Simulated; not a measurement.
# V_O (site 1) in B2O3 (Cmc2_1): charge-transition levels and formation energies, part 2 of 2

Charge states of V_O (site 1) in B2O3 (Cmc2_1), set against the band edges. Model: a cell of 40 host atoms with 1 O taken out.

Place-levels on HSE06 runs: charge-transition levels and formation energies with image-charge correction and potential alignment at the atomic sites.

So far. Step 10 (place-levels, PBEsol, a 3×3×3 Γ-centred mesh): Under PBEsol the gap is 8.42 eV, (+2/+1) 3.02, (+1/0) 1.95 eV; the steps are inverted, so the lowest state changes at (+2/0) 2.49 eV.

### 11. Placing the levels, HSE06

A charged cell interacts with its images and the background, and its potential has another zero than the host's. place-levels removes the first by a point-charge model, screened by the static dielectric constant since the ions have relaxed around the charge, and the second by comparing potentials at atoms far from the defect.

The host is a run of the defect-free crystal in the same cutoffs, grids and k-points, so that basis and sampling errors cancel in part in the differences. The host is run in a cell of 20 atoms on a matching mesh. Its band edges are searched through the zone by a band path, so the gap is smaller than, or equal to, that on the mesh. Chemical potentials are energies per atom of O (O2 molecule), run with the same functional and cutoff.

levels.hyb.yaml

```yaml
host:
  run: host.hyb.run
states: [q0.hyb.run, qp1_M1.hyb.run, qp2.hyb.run]
geometry_from:
  q0.hyb.run: q0.relax.run
  qp1_M1.hyb.run: qp1_M1.relax.run
  qp2.hyb.run: qp2.relax.run
  host.hyb.run: host.relax.run
chemical_potentials:
  O:
    energy: -564.676429
    dataset: "<sha256 of the dataset>"
```

Command:

```sh
dft place-levels levels.hyb.yaml -- --threads 4 --pin off --max-ram 9420MiB
```

Numbers of over 12 decimals in the logs are rounded to 6 here.

Output:

```text
[... repeated set-up lines and file paths are left out, and long positions are rounded to six places ...]
[...]
formation energy of charge +2: -1.309 eV with the Fermi level at the valence edge
formation energy of charge +1: +3.019 eV with the Fermi level at the valence edge
formation energy of charge 0: +6.214 eV with the Fermi level at the valence edge
  edges by hse06, gap 10.609 eV; the host is sampled to repeats of 6.20 Å
  the defect's cells are sampled to repeats of 6.20 Å, like sampling
  charge +2: -15592.6172 eV with its correction of +0.912 eV, at epsilon [6.32, 6.24, 6.26], aligned at sites: -0.5027 eV, mean over 25 atomic sites at or beyond 3.10 Å from the host's site at [0.6221, 0.3769, 0.6231] by the defect at [0.6224, 0.3776, [...]
[...]
charge 0: +0.000 eV for its dipole among its images, +0.014 omitted
  of the host: a hybrid's levels can ripple along a path where its exchange mesh is coarse, and an extremum then takes the crest, of which none of its warnings tells: converge the edges in the exchange mesh (kpoints.mp_grid)
  of states[2] (qp2.hyb.run): how wide its charge is, is not read beside other atoms or cores, and a band state would take no correction. [...]
  of states[1] (qp1_M1.hyb.run): how wide its charge is, is not read beside other atoms or cores, and a band state would take no correction. [...]
  of states[0] (q0.hyb.run): its only k-point is the zone centre, where a defect's energies can be off by tenths of an eV or more: see "From the zone centre to a mesh" in the quickstart; [...]
```

Wall time 0.2 s (4 threads of Arm Neoverse V1, shared host).

Under HSE06 the gap is 10.61 eV, (+2/+1) 4.33, (+1/0) 3.19 eV; the steps are inverted, so the lowest state changes at (+2/0) 3.76 eV; the stage before (PBEsol, at other k-points) gave a gap of 8.42 eV and levels within 1.31 eV of these.

Levels between the charges placed, in eV above the valence top:

```csv
,gap (eV),(+2/+1),(+1/0)
HSE06,10.61,4.33,3.19
```

Corrections by state:

```csv
charge,moment (μB),image terms and alignment (eV),band filling (eV),ε used,"over the lowest of its charge, as the program ranks them, band filling apart (eV)"
+2,0.0,0.912,-,"principal values (6.24, 6.26, 6.32)",0.000
+1,1.0,0.107,-,"principal values (6.24, 6.26, 6.32)",0.000
0,0.0,0.000,-,-,0.000
```

From the program's caveats on the states, each cut to its opening words:

- charge +2, +1 (1 μB): how wide its charge is, is not read beside other atoms or cores, and a band state would take no correction
- charge +2, +1 (1 μB), 0: its only k-point is the zone centre, where a defect's energies can be off by tenths of an eV or more
- charge +2: its alignment with the host at atomic sites is doubtful: the mean over the far sites moves by +0.0947 eV from their farther parts to their nearer, more than [...]
- charge +2: the far atoms show a dipole or second moment of the defect's charge, for which the correction takes or leaves out 0.136 eV: further moments aren't read, and [...]
- charge +2: its sublattices stand up to 0.0375 Å off the host's, which by the two runs' forces adds about -0.02 eV to its energy against the host's, and moves the band [...]
- charge +2: its displacements don't fall off away from the defect: farther atoms stand 0.056 Å off the host's places
- charge +1 (1 μB): the far atoms show a dipole or second moment of the defect's charge, for which the correction takes or leaves out 0.058 eV: further moments aren't read, and [...]
- charge +1 (1 μB): its sublattices stand up to 0.0370 Å off the host's, which by the two runs' forces adds about -0.02 eV to its energy against the host's, and moves the band [...]
- charge +1 (1 μB): its displacements don't fall off away from the defect: farther atoms stand 0.03 Å off the host's places
- charge +1 (1 μB): flagged: stability check not made
- charge 0: its sublattices stand up to 0.0787 Å off the host's, which by the two runs' forces adds about -0.05 eV to its energy against the host's, and moves the band [...]
- charge 0: its displacements don't fall off away from the defect: farther atoms stand 0.055 Å off the host's places

Chemical potentials of the elements' reference phases, run alike. Formation energies (elemental references), with the Fermi level at the valence top and at the conduction bottom (gap 10.61 eV):

```csv
charge,at valence top (eV),at conduction bottom (eV),correction included (eV)
+2,-1.31,19.91,0.91
+1,3.02,13.63,0.11
0,6.21,6.21,0.00
```

Fermi level (eV), lowest formation energy (eV) and a bar from the least value:
```
     0.00      -1.31 
     0.96       0.62 ########
     1.93       2.55 ###############
     2.89       4.47 #######################
     3.85       6.21 ##############################
     4.82       6.21 ##############################
     5.79       6.21 ##############################
     6.75       6.21 ##############################
     7.72       6.21 ##############################
     8.68       6.21 ##############################
     9.64       6.21 ##############################
    10.61       6.21 ##############################
```

### 12. A changed set-up

The levels are placed again with one choice changed, to see how much they rest on it.

levels.hyb.try.yaml is levels.hyb.yaml with these lines changed:

```diff
+epsilon: 500.0
+static_epsilon: 500.0
```

Command:

```sh
dft place-levels levels.hyb.try.yaml -- --threads 4 --pin off --max-ram 9420MiB
```

Output:

```text
[...]
formation energy of charge +2: -2.574 eV with the Fermi level at the valence edge
formation energy of charge +1: +2.703 eV with the Fermi level at the valence edge
formation energy of charge 0: +6.214 eV with the Fermi level at the valence edge
  edges by hse06, gap 10.609 eV; the host is sampled to repeats of 6.20 Å
[... the lines on each state left out ...]
```

Run time: 0.19 s. Hardware: 4 threads of Arm Neoverse V1, shared host.

The change: a very large dielectric constant, which removes the point-charge term and changes the alignment.

Levels in eV above the valence top; the changed ones are not the defect's:

```csv
,gap (eV),(+2/+1),(+1/0)
changed,10.61,5.28,3.51
as set up,10.61,4.33,3.19
```

The largest shift is 0.95 eV.

### 13. The ladder

Levels between neighbouring charges, in eV above each run's own valence top:

```csv
,gap (eV),(+2/+1),(+1/0),CPU time a state at this stage (restarts are quicker than cold starts)
"PBEsol, zone centre alone (relaxations)",8.41,2.89,1.84,30 s
"PBEsol, (¼, ¼, ¼)",8.41,2.94,1.90,18 s
"PBEsol, 2×2×2 shifted mesh",8.42,3.02,1.95,41 s
"PBEsol, 2×2×2 Γ-centred mesh",8.42,3.02,1.95,35 s
"PBEsol, 3×3×3 Γ-centred mesh",8.42,3.02,1.95,2.2 min
"HSE06 on PBEsol structures, zone centre alone",10.61,4.33,3.19,87 s
```

### 14. Outcome

```json
{
 "gap of the host": "10.61 eV (HSE06)",
 "level (plus 2/plus 1)": "4.33 eV above the valence top, not a change between lowest states",
 "level (plus 1/0)": "3.19 eV above the valence top, not a change between lowest states",
 "level (plus 2/0)": "3.76 eV above the valence top",
 "lowest of the charges placed, just above the valence top (0.02 eV)": "+2",
 "lowest of the charges placed, just below the conduction bottom (0.02 eV)": "0",
 "lowest formation energy at mid-gap of the charges run, elemental references": "6.21 eV"
}
```

In words: Of the charges placed (0, +1 and +2), the lowest changes at 3.76 eV (+2/0) above the valence top, in a gap of 10.61 eV. (+2/0) passes over charge +1, which lies 0.57 eV above the two there; a lower structure or spin state of it, if missed, would change that. Charges above +2 and below 0 were not placed, so these runs say nothing of levels that involve them. States placed: +2 at 0 μB; +1 at 1 μB; 0 at 0 μB. Other spin states or structures, where not listed, weren't placed. Under PBEsol, the change of sampling (one point at (¼, ¼, ¼) against a 3×3×3 Γ-centred mesh) moves a level by 0.07 eV, which is the scale of doubt on levels at the coarser sampling. Under PBEsol, the change of sampling (one point at (¼, ¼, ¼) against a 2×2×2 Γ-centred mesh) moves a level by 0.07 eV, which is the scale of doubt on levels at the coarser sampling. Under PBEsol, the change of sampling (one point at (¼, ¼, ¼) against a 2×2×2 shifted mesh) moves a level by 0.07 eV, which is the scale of doubt on levels at the coarser sampling. Under PBEsol, the change of sampling (the zone centre alone against a 3×3×3 Γ-centred mesh) moves a level by 0.13 eV, which is the scale of doubt on levels at the coarser sampling. Under PBEsol, the change of sampling (the zone centre alone against a 2×2×2 Γ-centred mesh) moves a level by 0.13 eV, which is the scale of doubt on levels at the coarser sampling. Under PBEsol, the change of sampling (the zone centre alone against a 2×2×2 shifted mesh) moves a level by 0.13 eV, which is the scale of doubt on levels at the coarser sampling. Levels were also placed, and are left out here, under PBEsol at 1x1x1 Gamma-centred, since its corrections are too large to trust. The program doubts the alignment of potentials for at least one state, a sign that the cell is small. What this leaves open: sampling at the zone centre alone can move energies of charged and open-shell states by tenths of an eV or more in cells of this size; the images are only 6.2 Å apart; where a gas molecule sets a chemical potential or the host's formation energy, its binding is uncorrected; the structures are those of PBEsol; force components of up to 0.22 eV/Å remain in a run at the final settings.

[Logs are printed without paths, hosts, clocks, repeated set-up lines and the standing remarks that a program may print on its own settings, such as how far it seeks lower states.]

[Hosts, paths, dates, database ids (printed as entryN), source tags and the programs' standing remarks are cut or masked in the printed files.]

[Where a table of states has a column of steps, it counts the stored structures, which are thinned; the runs took as many ionic steps or more.]

[A defect's name tells the site on which it was built; relaxed atoms can leave that site.]

[For some hosts the program warned that the k-mesh of the response run may be too coarse for force constants and the static dielectric constant; such warnings are not shown here.]
